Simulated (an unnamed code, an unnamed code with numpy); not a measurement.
# Selenium: hot electrons and the phonons, part 2 of 2

Wanted: frequencies and pressure of Selenium with hot electrons and cold ions.

unnamed code; DFT PBE, scalar-relativistic, plane waves, PAW.

So far. Step 3 (Self-consistent run, smearing width 0.05 eV, width 0.05 …): At this level the gap is 1.02 eV on the k-mesh of the self-consistent run, which can miss the band edges.

## Step 5: Self-consistent run, smearing width 0.2 eV, width 0.2 eV

The geometry of step 3 again, with the smearing width changed.

input.yaml

```yaml
crystal:
  lattice:
    - [4.3551700821, 0.0, 0.0]
    - [-2.177585041, 3.7716879289, 0.0]
    - [0.0, 0.0, 4.94945]
  atoms:
    - { symbol: Se, position: [0.2323760626, 0.0, 0.1666666667] }
    - { symbol: Se, position: [0.0, 0.2323760626, 0.8333333333] }
    - { symbol: Se, position: [0.7676239374, 0.7676239374, 0.5] }
kpoints:
  mp_grid: { grid: [9, 9, 8] }
hamiltonian:
  xc: pbe
scf:
  occupations: { method: fermi_dirac, width: 0.2 }
  n_extra_bands: 9
output:
  forces: true
  stress: true
  eigenvalues: true
  populations: true
```

Started as:

```bash
$ dft run input.yaml --threads 4 --pin off --max-ram 8192MiB --backend cpu --events-out ev --progress --plain --runs-dir out
```

Numbers of over 12 decimals in the logs are rounded to 6 here.

Output:

```text
[...]
Crystal: 3 atoms, lattice volume = 81.301 Å³
Basis set: ecut = 420 eV, 1583 PW (Γ), exchange–correlation on 60×60×72 points (8 copies of the dense FFT grid, shifted against one another)
Bands: 33, of which v1, the nominal top of the filled ones, is band 24 counted from 1 (23 counted from 0)
Symmetry: 6 space group operations
[...]
k-points: 81 of 648 (time reversal used)
[...]
k-point 2: bands = [... 20 lower, 3.5539, 5.0041, 5.4537, 6.1169, 8.2674, 8.4043, 8.4468, 13.6670, ... 5 higher]
  k-point 80: bands = [... 20 lower, 1.9876, 6.0743, 6.7464, 6.7464, 8.0004, 9.4876, 9.4876, 13.7340, ... 5 higher]
--- Löwdin populations: 3 sites ---
  site symbol       q [e]
     0     Se     15.9534
     1     Se     15.9534
     2     Se     15.9534
  spilling = 0.002912 (of n_electrons = 48.000000)
[key lines of the parts left out:]
SCF converged after 6 iterations
Free energy (F): -16407.217310 eV
Fermi energy:    7.476367 eV
P = ⅓ Tr σ = 1.3736 GPa (13.736 kbar)
```

It took 5.1 s on 4 threads of Arm Neoverse V2, shared host; peak memory 0.45 GiB.

Against step 3 (now smearing width 0.2 eV and width 0.2 eV), the free energy moves by -1.8 meV an atom, the gap on the ground-state mesh stays at 1.02 eV and the pressure goes from 1.35 GPa to 1.37 GPa.

## Step 6: Phonons, smearing width 0.2 eV, width 0.2 eV

Against step 4, at the same geometry, the smearing width changes.

input.yaml, as its differences from that of step 5:

```diff
@@ -17,5 +17,4 @@
 output:
-  forces: true
-  stress: true
   eigenvalues: true
-  populations: true
+phonons:
+  method: dfpt
```

Output:

```text
[...]
Crystal: 3 atoms, lattice volume = 81.301 Å³
Basis set: ecut = 420 eV, 1583 PW (Γ), exchange–correlation on 60×60×72 points (8 copies of the dense FFT grid, shifted against one another)
Bands: 33, of which v1, the nominal top of the filled ones, is band 24 counted from 1 (23 counted from 0)
Symmetry: 6 space group operations
k-points: 185 of 648 (irreducible under 2 space group operations, time reversal used)
[...]
k-point 2: bands = [... 20 lower, 3.5539, 5.0041, 5.4536, 6.1169, 8.2674, 8.4043, 8.4468, 13.6670, ... 5 higher]
  k-point 184: bands = [... 20 lower, 2.5116, 5.8303, 6.0913, 6.1315, 8.4471, 9.3539, 9.7603, 13.3078, ... 5 higher]
[...]
ASR residual: 3.765e-5 → 0.000e0 eV/Å²; symmetrization residual: 2.038e-6 eV/Å²
  ASR residual per site (eV/Å²): 3.76e-5 3.29e-5 3.29e-5
  Γ frequencies (cm⁻¹): 0.00 0.00 0.00 103.95 132.84 132.84 212.77 212.77 214.11
[...]
[key lines of the parts left out:]
SCF converged after 9 iterations
Free energy (F): -16407.217310 eV
Fermi energy:    7.476337 eV
```

It took 45 s on 4 threads; peak memory 1.5 GiB; 2.8 min of CPU time.

Against step 4 (now smearing width 0.2 eV and width 0.2 eV), the free energy moves by -1.8 meV an atom and the gap on the ground-state mesh stays at 1.02 eV.

## Step 7: Self-consistent run, smearing width 0.5 eV, width 0.5 eV

The geometry of step 5 again, with the smearing width changed.

input.yaml, as its differences from that of step 6:

```diff
@@ -14,7 +14,8 @@
 scf:
-  occupations: { method: fermi_dirac, width: 0.2 }
+  occupations: { method: fermi_dirac, width: 0.5 }
   n_extra_bands: 9
 output:
+  forces: true
+  stress: true
   eigenvalues: true
-phonons:
-  method: dfpt
+  populations: true
```

Output:

```text
[...]
Crystal: 3 atoms, lattice volume = 81.301 Å³
Basis set: ecut = 420 eV, 1583 PW (Γ), exchange–correlation on 60×60×72 points (8 copies of the dense FFT grid, shifted against one another)
Bands: 33, of which v1, the nominal top of the filled ones, is band 24 counted from 1 (23 counted from 0)
Symmetry: 6 space group operations
[...]
k-points: 81 of 648 (time reversal used)
[...]
k-point 2: bands = [... 20 lower, 3.5556, 4.9868, 5.4363, 6.0970, 8.2665, 8.4057, 8.4417, 13.6584, ... 5 higher]
  k-point 80: bands = [... 20 lower, 1.9814, 6.0621, 6.7325, 6.7325, 8.0070, 9.4864, 9.4864, 13.7261, ... 5 higher]
--- Löwdin populations: 3 sites ---
  site symbol       q [e]
     0     Se     15.9508
     1     Se     15.9508
     2     Se     15.9508
  spilling = 0.003072 (of n_electrons = 48.000000)
[key lines of the parts left out:]
SCF converged after 6 iterations
Free energy (F): -16407.485129 eV
Fermi energy:    7.402702 eV
P = ⅓ Tr σ = 2.5181 GPa (25.181 kbar)
```

Run time: 4.9 s. Hardware: 4 threads; peak memory 0.45 GiB.

Against step 5 (now smearing width 0.5 eV and width 0.5 eV), the free energy moves by -89.3 meV an atom, the gap on the ground-state mesh goes from 1.02 to 1.03 eV, the pressure goes from 1.37 to 2.52 GPa and the direct gap on the ground-state mesh goes from 1.25 eV to 1.27 eV. Forces of up to 0.32 eV/Å remain, so this geometry is not at rest at this level. At 2.5 GPa the cell is away from the equilibrium volume of this level: left free, it would expand.

## Step 8: Phonons, smearing width 0.5 eV, width 0.5 eV

Against step 6, at the same geometry, the smearing width changes.

input.yaml, as its differences from that of step 7:

```diff
@@ -17,5 +17,4 @@
 output:
-  forces: true
-  stress: true
   eigenvalues: true
-  populations: true
+phonons:
+  method: dfpt
```

Output:

```text
[...]
Crystal: 3 atoms, lattice volume = 81.301 Å³
Basis set: ecut = 420 eV, 1583 PW (Γ), exchange–correlation on 60×60×72 points (8 copies of the dense FFT grid, shifted against one another)
Bands: 33, of which v1, the nominal top of the filled ones, is band 24 counted from 1 (23 counted from 0)
Symmetry: 6 space group operations
k-points: 185 of 648 (irreducible under 2 space group operations, time reversal used)
[...]
k-point 2: bands = [... 20 lower, 3.5556, 4.9868, 5.4363, 6.0970, 8.2665, 8.4056, 8.4417, 13.6583, ... 5 higher]
  k-point 184: bands = [... 20 lower, 2.5090, 5.8170, 6.0769, 6.1204, 8.4483, 9.3540, 9.7590, 13.3002, ... 5 higher]
[...]
ASR residual: 1.055e-4 → 0.000e0 eV/Å²; symmetrization residual: 1.537e-6 eV/Å²
  ASR residual per site (eV/Å²): 1.06e-4 1.06e-4 1.06e-4
  Γ frequencies (cm⁻¹): 0.00 0.00 0.00 82.07 105.90 105.90 181.49 181.49 198.03
[...]
[key lines of the parts left out:]
SCF converged after 8 iterations
Free energy (F): -16407.485129 eV
Fermi energy:    7.402678 eV
```

Run time: 45 s. Hardware: 4 threads; peak memory 1.5 GiB.

Against step 6 (now smearing width 0.5 eV and width 0.5 eV), the free energy moves by -89.3 meV an atom, the gap on the ground-state mesh goes from 1.02 to 1.03 eV and the direct gap on the ground-state mesh goes from 1.25 eV to 1.27 eV.

## Step 9: Ground state, smearing width 0.9 eV, width 0.9 eV

The geometry of step 7 again, with the smearing width changed.

input.yaml, as its differences from that of step 8:

```diff
@@ -14,7 +14,8 @@
 scf:
-  occupations: { method: fermi_dirac, width: 0.5 }
+  occupations: { method: fermi_dirac, width: 0.9 }
   n_extra_bands: 9
 output:
+  forces: true
+  stress: true
   eigenvalues: true
-phonons:
-  method: dfpt
+  populations: true
```

Output:

```text
[...]
Crystal: 3 atoms, lattice volume = 81.301 Å³
Basis set: ecut = 420 eV, 1583 PW (Γ), exchange–correlation on 60×60×72 points (8 copies of the dense FFT grid, shifted against one another)
Bands: 33, of which v1, the nominal top of the filled ones, is band 24 counted from 1 (23 counted from 0)
Symmetry: 6 space group operations
[...]
k-points: 81 of 648 (time reversal used)
[...]
k-point 2: bands = [... 20 lower, 3.5720, 4.9607, 5.4086, 6.0662, 8.2757, 8.4147, 8.4494, 13.6445, ... 5 higher]
  k-point 80: bands = [... 20 lower, 1.9781, 6.0452, 6.7183, 6.7183, 8.0220, 9.5000, 9.5000, 13.7123, ... 5 higher]
--- Löwdin populations: 3 sites ---
  site symbol       q [e]
     0     Se     15.9427
     1     Se     15.9427
     2     Se     15.9427
  spilling = 0.003582 (of n_electrons = 48.000000)
[key lines of the parts left out:]
SCF converged after 6 iterations
Free energy (F): -16408.787897 eV
Fermi energy:    7.393350 eV
P = ⅓ Tr σ = 6.2295 GPa (62.295 kbar)
```

Wall time 5.2 s (4 threads); peak memory 0.45 GiB; 20 s of CPU time.

Against step 7 (now smearing width 0.9 eV and width 0.9 eV), the free energy moves by -434.3 meV an atom, the gap on the ground-state mesh goes from 1.03 to 1.05 eV, the pressure goes from 2.52 to 6.23 GPa and the direct gap on the ground-state mesh goes from 1.27 eV to 1.30 eV.

## Step 10: The series

This step: DFT PBE, scalar-relativistic, plane waves, PAW (unnamed code with numpy post-processing).

At the cell of the ground state; adiabatic phonons, no LO-TO term. Series, by row:

```csv
Fermi-Dirac width x as an electron temperature (eV),electron temperature (K),pressure change (GPa),gap between the band sets (eV),Fermi level - valence top (eV),largest force component (eV/Å),highest Γ mode (cm⁻¹),lowest optical Γ mode (cm⁻¹),lowest mode off Γ (cm⁻¹)
0.05,580,0,1.02,0.5227,1.00e-4,217.4,105.4,-
0.2,2321,0.024,1.021,0.5031,0.0157,214.1,104,-
0.5,5802,1.168,1.029,0.4427,0.3153,198,82.1,-
0.9,10444,4.88,1.047,0.446,1.097,-,-,-
```

The frequency by Fermi-Dirac width x as an electron temperature:

```
Fermi-Dirac width x as an electron temperature (eV)  highest Γ mode (cm⁻¹)  lowest optical Γ mode (cm⁻¹)
                                              0.050                    217                           105
                                              0.200                    214                           104
                                              0.500                    198                          82.1
                                              0.900                      -                             -
```

## Step 11: Phonons, smearing width 0.9 eV, width 0.9 eV

A run of this session that gave no result, listed at the end.

This step: DFT PBE, scalar-relativistic, plane waves, PAW (unnamed code).

input.yaml, as its differences from that of step 9:

```diff
@@ -17,5 +17,4 @@
 output:
-  forces: true
-  stress: true
   eigenvalues: true
-  populations: true
+phonons:
+  method: dfpt
```

Output:

```text
scf.n_extra_bands = 9 over 24 filled bands (N_el = 48.0): the run solves 33 bands
zone centre: on kpoints.mp_grid the ground state, and the responses unless they are solved on pairs of k-points, stand on 185 of the mesh's 648 k-points, reduced under 2 symmetry operations, with k and −k counted as one. Each operation leaves every solved displacement unchanged or reverses it
Engine: dft, aarch64-unknown-linux-gnu
Pseudopotentials: kind: paw
Pseudopotential: Se, paw, valence charge 16, recommended cutoff 420 eV (normal), Se.paw
Functional definition: PBE
  parameter kappa = 0.804
  parameter beta = 0.066725
  exchange = pbe_x(kappa = kappa, mu = beta*pi^2/3)
  correlation = pbe_c(beta = beta)
Crystal: 3 atoms, lattice volume = 81.301 Å³
Basis set: ecut = 420 eV, 1583 PW (Γ), exchange–correlation on 60×60×72 points (8 copies of the dense FFT grid, shifted against one another)
Bands: 33, of which v1, the nominal top of the filled ones, is band 24 counted from 1 (23 counted from 0)
Symmetry: 6 space group operations
k-points: 185 of 648 (irreducible under 2 space group operations, time reversal used)
Non-local potential: Se, projectors of the file, l = 0: 2, l = 1: 2, l = 2: 3, l = 3: 1
PAW form: soft (Blöchl's): semilocal exchange-correlation on the pseudo side does not see the compensation charge
PAW one-centre angular grid: Se, 590 points (default); XC on 64 Gauss nodes
Initial density: superposition of atomic densities (neutral atoms: chi_scale 0, normalization atom), corrected by the library's trained network
Initial wavefunctions: pseudopotential atomic-orbital guess
Functional: x = pbe(κ = 0.804, μ = 0.219515), c = pbe(β = 0.066725)
SCF iter   1: F=—  HF=-16408.804387 eV  |F-HF|=—  |Δ(HF+E_count)|=         —  Δρ=1.02e-2  dr2=6.07e-2  ethr=1.77e-3  ⟨swp⟩=5.3  Hψ=24279  notcnv=0
preconditioner: auto → LDOS  [metal: Δε(μ)=1.016 eV  Ē_g=12.751 eV  σ=0.900 eV  W_gap=0.27  n_scr=20 (ndim 8)  ℏωp=17.5 eV  f_vac=0.086  D(μ)=1.49/eV (n_scr^D=8)  β→1.0]
SCF iter   2: F=—  HF=-16408.791240 eV  |F-HF|=—  |Δ(HF+E_count)|=   1.31e-2  Δρ=2.98e-3  dr2=9.16e-3  ethr=1.26e-4  ⟨swp⟩=2.2  Hψ=10294  notcnv=0
SCF iter   3: F=—  HF=-16408.788187 eV  |F-HF|=—  |Δ(HF+E_count)|=   3.05e-3  Δρ=8.86e-4  dr2=9.16e-4  ethr=1.91e-5  ⟨swp⟩=2.0  Hψ=10993  notcnv=0
SCF iter   4: F=—  HF=-16408.787880 eV  |F-HF|=—  |Δ(HF+E_count)|=   3.07e-4  Δρ=1.33e-4  dr2=1.04e-5  ethr=1.91e-6  ⟨swp⟩=3.0  Hψ=12890  notcnv=0
SCF iter   5: F=—  HF=-16408.787895 eV  |F-HF|=—  |Δ(HF+E_count)|=   1.50e-5  Δρ=2.26e-5  dr2=3.41e-7  ethr=2.17e-8  ⟨swp⟩=3.0  Hψ=11831  notcnv=0
SCF iter   6: F=—  HF=-16408.787897 eV  |F-HF|=—  |Δ(HF+E_count)|=   2.30e-6  Δρ=5.34e-6  dr2=2.44e-8  ethr=7.11e-10  ⟨swp⟩=2.0  Hψ=11840  notcnv=0
SCF iter   7: F=—  HF=-16408.787897 eV  |F-HF|=—  |Δ(HF+E_count)|=  9.90e-10  Δρ=1.03e-6  dr2=8.66e-10  ethr=5.08e-11  ⟨swp⟩=2.0  Hψ=11780  notcnv=0
SCF iter   8: F=—  HF=-16408.787897 eV  |F-HF|=—  |Δ(HF+E_count)|=  8.73e-10  Δρ=1.63e-7  dr2=1.62e-11  ethr=1.81e-12  ⟨swp⟩=2.1  Hψ=8355  notcnv=0
SCF iter   9: F=-16408.787897 eV  HF=-16408.787897 eV  |F-HF|=0.00e0  |Δ(HF+E_count)|=  2.18e-11  Δρ=1.94e-8  dr2=2.04e-13  ethr=1.00e-12  ⟨swp⟩=5.0  Hψ=25368  notcnv=0
WARN: the bands leave out some 1.858e-5 electrons a cell, over the threshold 1e-5 (by scf.eigensolver.empty_state_threshold): the first level above them, at 15.5937 eV, would hold 2.208e-4 of 2 at k-index 0, k = (0.0000, 0.0000, 0.0000) — raise scf.n_extra_bands (try 42 bands in all)
SCF 1 converged in 9 iterations: F = -16408.787897 eV  dr2 = 2.04e-13
[...]
Step failed. What follows is not a result of the run: it is the report of the last solve that finished, which converged after 9 SCF iterations.
Free energy (F): -16408.787897 eV
Harris-Foulkes:  -16408.787897 eV  (|F-HF|=0.00e0)
Internal energy: -16404.672039 eV  (E = F + TS)
E sigma→0 (E₀):  -16406.729968 eV
Entropy (-TS):   -4.115858 eV (-1371.953 meV/atom)
Fermi energy:    7.393324 eV
--- Per-component energies (eV) ---
  E_band       = -1218.684500
  E_kinetic    = 353.863239
  E_local      = -7659.410207  (includes V_loc(G=0)·N_el)
  E_nonlocal   = -1783.299753
  E_hartree    = 3754.590168
  E_xc         = -310.610292
  E_vxc        = -291.698621  (∫ρ·V_xc dr)
  E_paw        = -5735.896809  (= ΣΔE_a)
  E_vpaw       = 652.682287  (= ΣTr[D̂ρ^β])
  E_aug_tail   = -0.001786  (compensation charges beyond the density's cutoff)
  E_ewald      = -5023.906598
  E_smearing   = -4.115858  (= −TS)
  E_closure    = -0.000000  (closes the sum)
  Σ components = -16408.787897   (vs F -16408.787897, Δ=0.00e0)
--- Band table (eV; the first three rows and the last of 185) ---
  k-point 0: bands = [... 20 lower, 3.2467, 4.9325, 4.9325, 6.4522, 8.7344, 8.7344, 8.9288, 13.2347, ... 5 higher]
  k-point 1: bands = [... 20 lower, 3.4331, 4.8892, 5.1186, 6.3482, 8.5879, 8.6242, 8.7716, 13.6089, ... 5 higher]
  k-point 2: bands = [... 20 lower, 3.5720, 4.9607, 5.4086, 6.0662, 8.2756, 8.4147, 8.4494, 13.6444, ... 5 higher]
  k-point 184: bands = [... 20 lower, 2.5139, 5.7991, 6.0595, 6.1100, 8.4589, 9.3654, 9.7713, 13.2887, ... 5 higher]
End of that report.
Error: the smearing window of the DFPT response is not contained in the computed bands: every one of the 33 bands at (channel 0, k = (0, 0, 0); k in fractional coordinates), the highest at 15.5930 eV, sits below the window's edge ε_F + 10σ = 16.3933 eV — raise `scf.n_extra_bands` so the smearing tail is resolved (the edge, from the smearing's own ε_F + 10σ on, is sized on the computed levels, and can lie further out once there are more). An automatic count can also stay short for want of memory
```

Elapsed: 13 s, on 4 threads; peak memory 0.61 GiB.

The run ended with an error after its SCF cycle had converged; no result of it is taken.

## Step 12: What came out

- Fermi-Dirac width x as an electron temperature (eV), first and last: 0.05 and 0.9
- electron temperature (K), first and last: 580 and 10444
- pressure change (GPa), first and last: 0 and 4.88
- gap between the band sets (eV), first and last: 1.020 and 1.047
- Fermi level - valence top (eV), first and last: 0.5227 and 0.446
- largest force component (eV/Å), first and last: 1.00e-4 and 1.097

At the last point the carriers raise the mean pressure on the clamped cell by 4.9 GPa. Frequencies are ranked by size, not followed by pattern, so where modes cross a single mode can soften far more than these figures show. Members whose phonon run failed have blanks; those runs are listed at the end. In the members of the series only the zone centre was solved for the phonons. The ions stay cold while the electrons are hot. Spin–orbit coupling is left out, which can shift and split bands of the heavier elements.

[Launcher and loader lines and one remark on files are left out of these logs.]

[Logs are printed without paths, hosts, clocks, repeated set-up lines and the standing remarks that a program may print on its own settings, such as how far it seeks lower states.]

[Hosts, paths, dates, database ids (printed as entryN), source tags and the programs' standing remarks are cut or masked in the printed files.]
